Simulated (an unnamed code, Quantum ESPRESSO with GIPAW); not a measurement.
# From a field gradient to a quadrupolar line: 17O in YHO2

A plane-wave PAW calculation (PBEsol, the unnamed code) gives this electric field gradient, in 10²¹ V/m² and Cartesian axes, at one O site of YHO2 (atom 5; bound to Y4; site symmetry m):

```
     -0.0146        0.0000        0.4794
      0.0000        0.0549        0.0000
      0.4794        0.0000       -0.0403
```

17O has spin 5/2, Q = -0.02558 barn and |γ|/2π = 5.7742 MHz/T. The cell is the P2_1/m form of a database entry, atoms relaxed, static and at 0 K. The PAW files were made for PBE.

**Task.** Find C_Q, η_Q and ν_Q, and the shift and width of the central transition under fast MAS at 14.1 T and 18.8 T.

1. The tensor is symmetric and traceless. Its eigenvalues, ordered by size, are V_xx = 0.0549, V_yy = 0.4521 and V_zz = -0.5070.

2. η_Q = (V_xx − V_yy)/V_zz = 0.783.

3. C_Q = eQV_zz/h. One unit of 10²¹ V/m² with one barn gives 24.18 MHz, so C_Q = 24.18 × −0.02558 × −0.5070 = 0.314 MHz. A spectrum shows its size, not its sign.

4. ν_Q = 3C_Q/[2I(2I−1)] = 0.047 MHz in size, and P_Q = |C_Q|√(1 + η²/3) = 0.344 MHz.

5. The resonances lie at ν0 = 81.42 and 108.56 MHz, so ν_Q/ν0 is 0.001 at most and second order holds. The centre of gravity moves by δ_Q = −(3/40)(P_Q/ν0)² F × 10⁶ ppm, with F = [I(I+1) − 3/4]/[I²(2I−1)²] = 0.08: -0.107 ppm at 14.1 T and -0.0603 ppm at 18.8 T.

6. Summing the second-order term over orientations gives a full width of 0.244 ppm (0.020 kHz) and 0.137 ppm (0.015 kHz). In ppm both fall as 1/B²: (14.1/18.8)² = 0.562. The spinning rate must pass the static width for this shape to show cleanly.

Cost of the run (unnamed code, SCF and fields at the nuclei, PBEsol, YHO2, 8 atoms, k-mesh 5×5×3, cutoff 420 eV): 0.77 s of wall time on 4 threads of Arm Neoverse V2, shared host.

[Banner, clock, file and message-heading lines were taken out of the pw.x and gipaw.x logs.]

[Logs are printed without paths, hosts, clocks, repeated set-up lines and the standing remarks that a program may print on its own settings, such as how far it seeks lower states.]

[Hosts, paths, dates, database ids (printed as entryN), source tags and the programs' standing remarks are cut or masked in the printed files.]

[This study's Quantum ESPRESSO runs used a patched development version (8.0dev).]
